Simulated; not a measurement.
# V_S (+1) in a 54-atom cell of MgS (F-43m)

Wanted: the geometry of V_S at charge +1 in MgS (F-43m), and the states that it brings. We take a cell of 54 host atoms with 1 S taken out.

Method: plane-wave PAW DFT, r2SCAN; relaxation and single points of a defect supercell at fixed charge in a uniform background.

## Step 1: The starting structure

The cell holds 53 atoms: 27 Mg and 26 S. Its edges and angles: a = 12.014 Å, b = 12.014 Å, c = 12.014 Å, α = 60.0°, β = 60.0°, γ = 60.0°. It derives from MgS (space group F-43m). Nearest the centre at fractional (0.417, 0.417, 0.417): Mg28 at 2.45 Å, Mg32 at 2.45 Å, Mg44 at 2.45 Å, Mg27 at 2.45 Å, S24 at 4.00 Å, S16 at 4.00 Å, S10 at 4.00 Å, S12 at 4.00 Å. The cell carries charge +1.

Screening for the image-charge correction: ε∞ = 4.14, ε0 = 6.73, computed on the host (DFPT, PBEsol, on the r2SCAN cell), and a cell off the functional's own equilibrium shifts the ionic part.

The cell's shortest repeat is 12.0 Å.

Spin is on, and the cell's moment is fixed at 1 μB.

## Step 2: Relaxation, r2SCAN

Random displacements of about 0.05 Å break the site symmetry at the start, so that the relaxation can reach a distorted minimum if there is one. Forces are taken at one point at (¼, ¼, ¼). The cell holds 1 electron fewer than the neutral one, with a uniform background that keeps it neutral on the whole. The electron count is odd, so at least one spin is unpaired; this run locks the moment at 1 μB.

qp1_M1.relax/input.yaml reads:

```yaml
crystal:
  lattice:
    - [0.0, 8.49516063, 8.49516063]
    - [8.49516063, 0.0, 8.49516063]
    - [8.49516063, 8.49516063, 0.0]
  atoms:
    - { symbol: Mg, position: [0.0, 0.0, 0.0] }
    - { symbol: S, position: [0.08333333, 0.08333333, 0.08333333] }
    - { symbol: Mg, position: [0.0, 0.0, 0.33333333] }
    - { symbol: S, position: [0.08333333, 0.08333333, 0.41666667] }
    - { symbol: Mg, position: [0.0, 0.0, 0.66666667] }
    - { symbol: S, position: [0.08333333, 0.08333333, 0.75] }
    - { symbol: Mg, position: [0.0, 0.33333333, 0.0] }
    - { symbol: S, position: [0.08333333, 0.41666667, 0.08333333] }
    - { symbol: Mg, position: [0.0, 0.33333333, 0.33333333] }
    - { symbol: S, position: [0.08333333, 0.41666667, 0.41666667] }
    - { symbol: Mg, position: [0.0, 0.33333333, 0.66666667] }
    - { symbol: S, position: [0.08333333, 0.41666667, 0.75] }
    - { symbol: Mg, position: [0.0, 0.66666667, 0.0] }
    - { symbol: S, position: [0.08333333, 0.75, 0.08333333] }
    - { symbol: Mg, position: [0.0, 0.66666667, 0.33333333] }
    - { symbol: S, position: [0.08333333, 0.75, 0.41666667] }
    - { symbol: Mg, position: [0.0, 0.66666667, 0.66666667] }
    - { symbol: S, position: [0.08333333, 0.75, 0.75] }
    - { symbol: Mg, position: [0.33333333, 0.0, 0.0] }
    - { symbol: S, position: [0.41666667, 0.08333333, 0.08333333] }
    - { symbol: Mg, position: [0.33333333, 0.0, 0.33333333] }
    - { symbol: S, position: [0.41666667, 0.08333333, 0.41666667] }
    - { symbol: Mg, position: [0.33333333, 0.0, 0.66666667] }
    - { symbol: S, position: [0.41666667, 0.08333333, 0.75] }
    - { symbol: Mg, position: [0.33333333, 0.33333333, 0.0] }
    - { symbol: S, position: [0.41666667, 0.41666667, 0.08333333] }
    - { symbol: Mg, position: [0.33333333, 0.33333333, 0.33333333] }
    - { symbol: Mg, position: [0.33333333, 0.33333333, 0.66666667] }
    - { symbol: S, position: [0.41666667, 0.41666667, 0.75] }
    - { symbol: Mg, position: [0.33333333, 0.66666667, 0.0] }
    - { symbol: S, position: [0.41666667, 0.75, 0.08333333] }
    - { symbol: Mg, position: [0.33333333, 0.66666667, 0.33333333] }
    - { symbol: S, position: [0.41666667, 0.75, 0.41666667] }
    - { symbol: Mg, position: [0.33333333, 0.66666667, 0.66666667] }
    - { symbol: S, position: [0.41666667, 0.75, 0.75] }
    - { symbol: Mg, position: [0.66666667, 0.0, 0.0] }
    - { symbol: S, position: [0.75, 0.08333333, 0.08333333] }
    - { symbol: Mg, position: [0.66666667, 0.0, 0.33333333] }
    - { symbol: S, position: [0.75, 0.08333333, 0.41666667] }
    - { symbol: Mg, position: [0.66666667, 0.0, 0.66666667] }
    - { symbol: S, position: [0.75, 0.08333333, 0.75] }
    - { symbol: Mg, position: [0.66666667, 0.33333333, 0.0] }
    - { symbol: S, position: [0.75, 0.41666667, 0.08333333] }
    - { symbol: Mg, position: [0.66666667, 0.33333333, 0.33333333] }
    - { symbol: S, position: [0.75, 0.41666667, 0.41666667] }
    - { symbol: Mg, position: [0.66666667, 0.33333333, 0.66666667] }
    - { symbol: S, position: [0.75, 0.41666667, 0.75] }
    - { symbol: Mg, position: [0.66666667, 0.66666667, 0.0] }
    - { symbol: S, position: [0.75, 0.75, 0.08333333] }
    - { symbol: Mg, position: [0.66666667, 0.66666667, 0.33333333] }
    - { symbol: S, position: [0.75, 0.75, 0.41666667] }
    - { symbol: Mg, position: [0.66666667, 0.66666667, 0.66666667] }
    - { symbol: S, position: [0.75, 0.75, 0.75] }
  host:
    repeats: [3, 3, 3]
    atoms:
      - { symbol: Mg, position: [0.0, 0.0, 0.0] }
      - { symbol: S, position: [0.25, 0.25, 0.25] }
total_charge: 1
basis:
  ecutwfc: 500
  xc_grid: 2
hamiltonian:
  xc: r2scan
  pseudopotentials: { kind: paw, paw: { folder: soft_1 } }
kpoints:
  mp_grid: { grid: [1, 1, 1], shift: [0.25, 0.25, 0.25] }
magnetization:
  spin_polarized: true
  initial_magnetization: 1
  spin_locking: { lock_magnetization: hard }
scf:
  occupations: { method: fixed }
  max_iter: 80
output:
  forces: true
  charged_corrections:
    epsilon: 4.14
    static_epsilon: 6.73
    defect_position: [0.416667, 0.416667, 0.416667]
relax:
  f_tol: 0.02
  max_steps: 80
  random_displacement: { amplitude: 0.05, seed: 4061 }
checkpoint:
  write: "../qp1_M1.relax.run"
  compress: false
  write_wavefunctions: true
  write_every: 100000
```

On the command line:

```bash
$ dft run input.yaml --threads 4 --pin off --max-ram 15073MiB --backend cpu --events-out ev --progress --plain --runs-dir out
```

Numbers of over 12 decimals in the logs are rounded to 6 here.

The program printed:

```text
[... repeated set-up lines and file paths are left out, and long positions are rounded to six places ...]
Warning: This run holds its total moment fixed (magnetization.spin_locking.lock_magnetization: hard) and mixes its density by anderson or broyden (scf.mixing.algorithm, typed or taken by auto). [...]
Engine: dft, x86_64-unknown-linux-gnu
Pseudopotentials: kind: paw
Pseudopotential: Mg, paw, valence charge 10, recommended cutoff 500 eV (meta_gga), soft_1/Mg.paw
Pseudopotential: S, paw, valence charge 6, recommended cutoff 500 eV (meta_gga), soft_1/S.paw
Functional definition: r2SCAN
  parameter k0 = 0.174
  parameter k1 = 0.065
  parameter a1 = 4.9479
  exchange = r2scan_x(k0 = k0, k1 = k1, a1 = a1)
  correlation = r2scan_c
Crystal: 53 atoms, lattice volume = 1226.153 Å³
Basis set: ecut = 500 eV, 30923 PW (Γ), exchange–correlation on 180×180×180 points (8 copies of the dense FFT grid, shifted against one another)
Bands: 266, of which v1, the nominal top of the filled ones, is band 213 counted from 1 (212 counted from 0)
Symmetry: 1 space group operations
k-points: 1
Non-local potential: Mg, projectors of the file, l = 0: 3, l = 1: 2, l = 2: 1
Non-local potential: S, projectors of the file, l = 0: 2, l = 1: 2, l = 2: 1
PAW form: soft (Blöchl's): semilocal exchange-correlation on the pseudo side does not see the compensation charge
PAW frozen core: Mg, regenerated for the run's functional (the file was generated under x = pbe(κ = 0.804, μ = 0.219515), c = pbe(β = 0.066725))
PAW frozen core: S, regenerated for the run's functional (the file was generated under x = pbe(κ = 0.804, μ = 0.219515), c = pbe(β = 0.066725))
PAW one-centre angular grid: Mg, 302 points (default); XC on 224 Gauss nodes
PAW one-centre angular grid: S, 302 points (default); XC on 160 Gauss nodes
Initial density: superposition of atomic densities (chi_scale 0.1, normalization cell, long waves kept (reshape's long-wave potential 0.17 eV rms))
Starting moments: Σ|m| = 1 μB on 53 of 53 sites
Initial wavefunctions: pseudopotential atomic-orbital guess
Functional: x = r2scan, c = r2scan; τ floored in thin density (d = 2e-4 eV/Å³)
SCF iter   1: F=—  HF=-75649.455146 eV  |F-HF|=—  |Δ(HF+E_count)|=         —  Δρ=2.28e-2 (↑2.06e-2 ↓2.28e-2)  dr2=1.99e1  dr2_τ=9.91e-2  dr2_m=4.57e-2  M=1.000 μB ∫|m|=1.028 μB  β_m=1.20  ethr=3.10e-3  ⟨swp⟩=5.0  Hψ=1540  notcnv=0  defer=95
preconditioner: auto → Resta (q_TF=auto, 2.287 Å⁻¹)  ε∞=3.1  [insulator: Δε(μ)=2.171 eV  Ē_g=10.607 eV  n_scr=258 (ndim 8)  ℏωp=15.3 eV  f_vac=0.000  ε∞_Penn≈3.1]
spin=Collinear: Resta preconditioning applied to the charge; magnetization (m = ρ↑ − ρ↓) channel mixes plain (no charge-response kernel on spin).
SCF iter   2: F=—  HF=-75649.628663 eV  |F-HF|=—  |Δ(HF+E_count)|=   1.74e-1  Δρ=1.52e-2 (↑1.52e-2 ↓1.48e-2)  dr2=1.02e1  dr2_τ=3.40e-2  dr2_m=1.29e-3  M=1.000 μB ∫|m|=1.083 μB  β_m=1.20  ethr=3.10e-3  ⟨swp⟩=4.0  Hψ=954  notcnv=0  defer=96  κ⁻¹=1.0e0(r=1)
SCF iter   3: F=—  HF=-75651.116680 eV  |F-HF|=—  |Δ(HF+E_count)|=    1.49e0  Δρ=3.86e-3 (↑3.86e-3 ↓3.83e-3)  dr2=6.64e-1  dr2_τ=6.56e-3  dr2_m=8.29e-3  M=1.000 μB ∫|m|=1.099 μB  β_m=1.20  ethr=2.40e-3  ⟨swp⟩=3.0  Hψ=893  notcnv=0  defer=99  κ⁻¹=2.5e-2(r=2)
SCF iter   4: F=—  HF=-75651.464967 eV  |F-HF|=—  |Δ(HF+E_count)|=   3.48e-1  Δρ=2.74e-3 (↑2.45e-3 ↓2.74e-3)  dr2=2.22e-1  dr2_τ=1.67e-3  dr2_m=1.37e-3  M=1.000 μB ∫|m|=1.094 μB  β_m=1.20  ethr=1.56e-4  ⟨swp⟩=3.0  Hψ=674  notcnv=0  defer=101  κ⁻¹=7.1e-3(r=3)
SCF iter   5: F=—  HF=-75651.502334 eV  |F-HF|=—  |Δ(HF+E_count)|=   3.74e-2  Δρ=8.56e-4 (↑8.56e-4 ↓6.57e-4)  dr2=2.05e-2  dr2_τ=1.47e-4  dr2_m=1.20e-3  M=1.000 μB ∫|m|=1.072 μB  β_m=1.20  ethr=5.23e-5  ⟨swp⟩=3.5  Hψ=874  notcnv=0  defer=103  κ⁻¹=2.2e-3(r=4)
SCF iter   6: F=—  HF=-75651.515187 eV  |F-HF|=—  |Δ(HF+E_count)|=   1.29e-2  Δρ=3.96e-4 (↑3.96e-4 ↓3.92e-4)  dr2=4.66e-3  dr2_τ=7.10e-5  dr2_m=1.75e-5  M=1.000 μB ∫|m|=1.070 μB  β_m=1.20  ethr=4.81e-6  ⟨swp⟩=3.5  Hψ=907  notcnv=0  defer=103  κ⁻¹=1.4e-4(r=5)
SCF iter   7: F=—  HF=-75651.520305 eV  |F-HF|=—  |Δ(HF+E_count)|=   5.12e-3  Δρ=1.96e-4 (↑1.94e-4 ↓1.96e-4)  dr2=1.35e-3  dr2_τ=1.41e-5  dr2_m=1.19e-5  M=1.000 μB ∫|m|=1.076 μB  β_m=1.20  ethr=1.10e-6  ⟨swp⟩=2.5  Hψ=913  notcnv=0  defer=103  κ⁻¹=5.0e-5(r=6)
SCF iter   8: F=—  HF=-75651.521552 eV  |F-HF|=—  |Δ(HF+E_count)|=   1.25e-3  Δρ=5.73e-5 (↑5.19e-5 ↓5.73e-5)  dr2=1.02e-4  dr2_τ=6.04e-7  dr2_m=4.78e-6  M=1.000 μB ∫|m|=1.075 μB  β_m=1.20  ethr=3.17e-7  ⟨swp⟩=3.5  Hψ=867  notcnv=0  defer=103  κ⁻¹=9.3e-6(r=7)
SCF iter   9: F=—  HF=-75651.521531 eV  |F-HF|=—  |Δ(HF+E_count)|=   2.12e-5  Δρ=3.47e-5 (↑3.32e-5 ↓3.47e-5)  dr2=3.57e-5  dr2_τ=3.15e-7  dr2_m=3.92e-7  M=1.000 μB ∫|m|=1.073 μB  β_m=1.20  ethr=2.40e-8  ⟨swp⟩=2.5  Hψ=725  notcnv=0  defer=103  κ⁻¹=3.1e-6(r=8)
SCF iter  10: F=—  HF=-75651.521532 eV  |F-HF|=—  |Δ(HF+E_count)|=   1.63e-6  Δρ=1.68e-5 (↑1.68e-5 ↓1.60e-5)  dr2=8.93e-6  dr2_τ=1.27e-7  dr2_m=1.08e-7  M=1.000 μB ∫|m|=1.072 μB  β_m=1.20  ethr=2.35e-9  ⟨swp⟩=2.5  Hψ=1660  notcnv=0  κ⁻¹=4.4e-7(r=8)
SCF iter  11: F=—  HF=-75651.521544 eV  |F-HF|=—  |Δ(HF+E_count)|=   1.19e-5  Δρ=9.56e-6 (↑8.93e-6 ↓9.56e-6)  dr2=3.45e-6  dr2_τ=3.76e-8  dr2_m=4.77e-8  M=1.000 μB ∫|m|=1.073 μB  β_m=1.20  ethr=2.10e-9  ⟨swp⟩=4.0  Hψ=1373  notcnv=0  κ⁻¹=2.5e-6(r=8)
SCF iter  12: F=-75651.521547 eV  HF=-75651.521547 eV  |F-HF|=4.40e-7  |Δ(HF+E_count)|=   3.11e-6  Δρ=1.94e-6 (↑1.93e-6 ↓1.94e-6)  dr2=1.02e-7  dr2_τ=1.91e-9  dr2_m=1.63e-8  M=1.000 μB ∫|m|=1.073 μB  ethr=8.12e-10  ⟨swp⟩=4.0  Hψ=1154  notcnv=0
SCF 1 converged in 12 iterations: F = -75651.521547 eV  dr2 = 1.02e-7
  greatest PAW one-centre occupation: 1.000 electrons in one spin orbital (limit 2), on the Mg atom at site 47 (counted from 0), in its partial waves of l = 0
relax step   1: F+E_penalty+E_count = -75651.52154686 eV  Δ(F+E_penalty+E_count) = +0.000e0 eV  max|allowed force component| = 8.935e-1 eV/Å  Δτ_max = 0.0000 Å  (12 SCF iters, dr2 threshold 1.00e-5 eV, accepted)
[... the SCF cycles and remarks between the steps are left out from here to the last step ...]
relax step   2: F+E_penalty+E_count = -75652.08780226 eV  Δ(F+E_penalty+E_count) = -5.663e-1 eV  max|allowed force component| = 3.234e-1 eV/Å  Δτ_max = 0.1945 Å  (8 SCF iters, dr2 threshold 4.99e-5 eV, accepted)
relax step   3: F+E_penalty+E_count = -75652.15736551 eV  Δ(F+E_penalty+E_count) = -6.956e-2 eV  max|allowed force component| = 1.249e-2 eV/Å  Δτ_max = 0.0498 Å  (8 SCF iters, dr2 threshold 6.54e-6 eV, accepted)
iter 1 solved again at ethr=2.04e-10 eV; its pass at ethr=3.10e-3 eV (dr2=8.69e-7 eV) is discarded
SCF iter   1: F=—  HF=-75652.157365 eV  |F-HF|=—  |Δ(HF+E_count)|=         —  Δρ=4.91e-6 (↑4.91e-6 ↓4.51e-6)  dr2=8.70e-7  dr2_τ=4.67e-9  dr2_m=9.49e-9  M=1.000 μB ∫|m|=1.063 μB  β_m=1.20  ethr=2.04e-10  ⟨swp⟩=1.0  Hψ=1294  notcnv=0  defer=96
SCF iter   2: F=—  HF=-75652.157365 eV  |F-HF|=—  |Δ(HF+E_count)|=   3.60e-7  Δρ=3.44e-6 (↑3.34e-6 ↓3.44e-6)  dr2=4.38e-7  dr2_τ=1.99e-9  dr2_m=3.33e-10  M=1.000 μB ∫|m|=1.063 μB  β_m=1.20  ethr=2.04e-10  ⟨swp⟩=2.0  Hψ=584  notcnv=0  defer=96  κ⁻¹=1.0e0(r=1)
SCF iter   3: F=—  HF=-75652.157366 eV  |F-HF|=—  |Δ(HF+E_count)|=   4.01e-7  Δρ=1.19e-6 (↑1.19e-6 ↓1.01e-6)  dr2=6.49e-8  dr2_τ=2.31e-10  dr2_m=8.42e-10  M=1.000 μB ∫|m|=1.063 μB  β_m=1.20  ethr=2.35e-11  ⟨swp⟩=2.5  Hψ=1720  notcnv=0  κ⁻¹=2.9e-2(r=2)
SCF iter   4: F=-75652.157366 eV  HF=-75652.157366 eV  |F-HF|=5.15e-9  |Δ(HF+E_count)|=   4.47e-8  Δρ=6.21e-7 (↑5.48e-7 ↓6.21e-7)  dr2=2.60e-8  dr2_τ=4.85e-11  dr2_m=2.39e-10  M=1.000 μB ∫|m|=1.063 μB  ethr=1.53e-11  ⟨swp⟩=3.5  Hψ=1332  notcnv=0
SCF 4 converged in 4 iterations: F = -75652.157366 eV  dr2 = 2.60e-8
relax step   4: F+E_penalty+E_count = -75652.15736581 eV  Δ(F+E_penalty+E_count) = -3.047e-7 eV  max|allowed force component| = 1.223e-2 eV/Å  Δτ_max = 0.0000 Å  (4 SCF iters, accepted)
NSCF: frozen V_eff on 1 k-points
the band table was solved once a step of the walk had ended and its energy, with any forces and stress, was formed, with the checks that follow a solve (2603 applications of the Hamiltonian). They found nothing against the state; [...]
iter 1 solved again at ethr=6.13e-12 eV; its pass at ethr=3.10e-3 eV (dr2=2.60e-8 eV) is discarded
SCF iter   1: F=—  HF=-75652.157366 eV  |F-HF|=—  |Δ(HF+E_count)|=         —  Δρ=6.22e-7 (↑5.48e-7 ↓6.22e-7)  dr2=2.59e-8  dr2_τ=4.87e-11  dr2_m=2.40e-10  M=1.000 μB ∫|m|=1.063 μB  β_m=1.20  ethr=6.13e-12  ⟨swp⟩=1.0  Hψ=1476  notcnv=0
SCF iter   2: F=-75652.157366 eV  HF=-75652.157366 eV  |F-HF|=3.73e-9  |Δ(HF+E_count)|=   4.53e-9  Δρ=4.50e-7 (↑4.50e-7 ↓4.33e-7)  dr2=1.56e-8  dr2_τ=2.59e-11  dr2_m=1.48e-11  M=1.000 μB ∫|m|=1.063 μB  ethr=6.10e-12  ⟨swp⟩=3.0  Hψ=1022  notcnv=0
SCF 5 converged in 2 iterations: F = -75652.157366 eV  dr2 = 1.56e-8
NSCF: frozen V_eff on 1 k-points
the band table was solved once a step of the walk had ended and its energy, with any forces and stress, was formed, with the checks that follow a solve (1770 applications of the Hamiltonian). They found nothing against the state; [...]
SCF converged after 2 iterations
Stability not checked: this state was not tested for a lower state beside it, because the mixer in use, unlike msr1, does not test its closes by its own steps (another_mixer; see scf.mixing.algorithm and scf.lower_state_search)
Magnetization: 1.0000 μB (213.0000 up, 212.0000 down)
Absolute magnetization: 1.0605 μB (∫|ρ↑−ρ↓|, with the PAW one-centre terms)
Spin contamination: 0.0021 ħ² per cell (⟨S²⟩ above its minimum at these occupations)
Per-site moments (μB) at R_I (Å): [(-6.727650711555128e-7, 1.010183), (0.000271434, 1.009924), (0.0027441, 1.010120), [... 50 left out ...]
Free energy (F): -75652.157366 eV
Harris-Foulkes:  -75652.157366 eV  (|F-HF|=3.73e-9)
Internal energy: -75652.157366 eV  (E = F + TS)
E sigma→0 (E₀):  -75652.157366 eV
Fermi energy:    4.329323 (↑ 4.329323, ↓ 2.670122) eV
--- Per-component energies (eV) ---
  E_band       = -10522.750679
  E_kinetic    = 4656.502798
  E_local      = -54013.984860  (includes V_loc(G=0)·N_el)
  E_nonlocal   = 6156.035832
  E_hartree    = 18840.449884
  E_xc         = -2877.827435
  E_vxc        = -3313.243394  (∫ρ·V_xc dr)
  E_paw        = -24277.125692  (= ΣΔE_a)
  E_vpaw       = -1862.321585  (= ΣTr[D̂ρ^β])
  E_aug_tail   = -0.000538  (compensation charges beyond the density's cutoff)
  E_vtau       = 173.361788  (kinetic-family band-sum trace: ∫τ·v_τ [+ j·A + Jᵃ·Aᵃ] dr)
  E_ewald      = -24132.645801
  E_core_change = -3.561552  (= ΣΔE_core)
  E_smearing   = -0.000000  (= −TS)
  E_closure    = -0.000000  (closes the sum)
  E_deformation_potential = 10.256084  (in the stress; not in F)
  Σ components = -75652.157366   (vs F -75652.157366, Δ=0.00e0)
--- Forces (eV/Å), atoms counted from 1 ---
  atom   1  Mg    -0.00237444     0.00000587    -0.00124473
  atom   2  S      0.00200069    -0.00203389    -0.00088554
  [... 7 atoms left out ...]
  atom  10  S      0.00299176     0.00058312    -0.00011807
  [... 1 atom left out ...]
  atom  12  S      0.01102891     0.00279331    -0.00864712
  [... 3 atoms left out ...]
  atom  16  S      0.00544358    -0.00012658    -0.00113728
  [... 7 atoms left out ...]
  atom  24  S     -0.00324116     0.00478406    -0.00474401
  [... 2 atoms left out ...]
  atom  27  Mg     0.00065332    -0.00722820    -0.00344461
  atom  28  Mg     0.00125144     0.00329550    -0.00355627
  atom  29  S      0.00701210     0.00901894     0.01001364
  [... 1 atom left out ...]
  atom  31  S      0.00069018    -0.00602344     0.00795101
  atom  32  Mg    -0.00280492     0.00167949    -0.00145375
  [... 11 atoms left out ...]
  atom  44  Mg     0.00195629    -0.00405587    -0.00258827
  [... 9 atoms left out ...]
  max |Σ_I F_I| component: 2.84e-2 eV/Å
--- Charged-cell corrections in eV (Makov–Payne, q = +1.000 e, ε = 6.730) ---
  F (periodic)     = -75652.157366  (uncorrected; the corrections below are reported, never added to it)
  E_corr1          = +0.288690  (monopole, q²α_M/2εL)
  F Makov-Payne    = -75651.868676  (F + E_corr1; no measured alignment; for a localised charge, not one spread in a band: unchecked)
  no potential alignment in this run, which stands beside a crystal: run the host's input off dft write-host-input, and read the two finished runs by dft place-levels (neither reads a slab, a wire or a sheet, whose cell leaves a vacuum)
--- Band table (eV) ---
  k-point 0 ↑: bands = ["-74.3667", "-74.3286", "-74.3284", "-74.3277", [... 258 left out ...] "10.8027", "10.9661", "10.9678", "10.9691"]
  k-point 0 ↓: bands = ["-74.3601", "-74.3209", "-74.3208", "-74.3198", [... 258 left out ...] "10.8101", "10.9813", "10.9824", "11.0007"]
--- Relaxed structure (4 steps of the walk, 4 accepted, 0 SCFs on fresh bases) ---
  F+E_penalty+E_count = -75652.15736581 eV   max|allowed force component| = 1.223e-2 eV/Å
  atoms:
    - { symbol: Mg, position: [-0.000694, 0.000317, 0.000484] }
    - { symbol: S, position: [0.083089, 0.083818, 0.083779] }
    [... 7 atoms left out ...]
    - { symbol: S, position: [0.082482, 0.418084, 0.417661] }
    [... 1 atom left out ...]
    - { symbol: S, position: [0.082917, 0.418120, 0.748186] }
    [... 3 atoms left out ...]
    - { symbol: S, position: [0.082400, 0.749404, 0.417702] }
    [... 7 atoms left out ...]
    - { symbol: S, position: [0.417131, 0.083550, 0.749072] }
    [... 2 atoms left out ...]
    - { symbol: Mg, position: [0.327142, 0.328086, 0.327934] }
    - { symbol: Mg, position: [0.327949, 0.328665, 0.682009] }
    - { symbol: S, position: [0.417167, 0.417890, 0.748761] }
    [... 1 atom left out ...]
    - { symbol: S, position: [0.417234, 0.748954, 0.083381] }
    - { symbol: Mg, position: [0.327349, 0.683514, 0.328281] }
    [... 11 atoms left out ...]
    - { symbol: Mg, position: [0.682596, 0.328534, 0.328062] }
    [... 9 atoms left out ...]
```

Elapsed: 4.6 min, on 4 threads of Intel Xeon Platinum 8259CL at 2.50GHz (Skylake/Cascade Lake), shared host; peak memory 4.9 GiB; 18 min of CPU time.

Step by step:

| step | energy less that of the first step (eV) | largest force component (eV/Å) |
| --- | --- | --- |
| 1 | 0.0000 | 0.8935 |
| 2 | -0.5663 | 0.3234 |
| 3 | -0.6358 | 0.0125 |
| 4 | -0.6358 | 0.0122 |

The atoms that moved most (Å, from the sites as typed, ahead of the random displacement, the mean shift of all atoms taken out):

```
atom      dx      dy      dz  length
Mg27  -0.097  -0.097  -0.098   0.169
Mg32   0.094  -0.093   0.091   0.160
Mg44  -0.092   0.092   0.094   0.160
Mg28   0.084   0.086  -0.086   0.148
Mg11  -0.004   0.000  -0.024   0.025
Mg23   0.005  -0.001  -0.024   0.024
Mg15  -0.001  -0.024   0.001   0.024
Mg30   0.003  -0.023  -0.004   0.023
```

The largest force component ends at 0.0122 eV/Å, within the tolerance of 0.02 eV/Å. The energy fell by 0.64 eV, counted from the randomly displaced start.

Neighbours of the ideal centre at the end:

```
atom  distance (Å)
Mg28         2.603
Mg44         2.609
Mg27         2.618
Mg32         2.618
 S39         3.990
 S22         3.991
 S26         3.995
 S12         3.996
 S43         3.997
 S24         3.998
 S31         3.998
 S45         3.999
 S29         4.000
 S10         4.000
 S33         4.004
 S16         4.007
```

[end of part 1 of 2]

[Logs are printed without paths, hosts, clocks, repeated set-up lines and the standing remarks that a program may print on its own settings, such as how far it seeks lower states.]

[Hosts, paths, dates, database ids (printed as entryN), source tags and the programs' standing remarks are cut or masked in the printed files.]

[A defect's name tells the site on which it was built; relaxed atoms can leave that site.]

[For some hosts the program warned that the k-mesh of the response run may be too coarse for force constants and the static dielectric constant; such warnings are not shown here.]
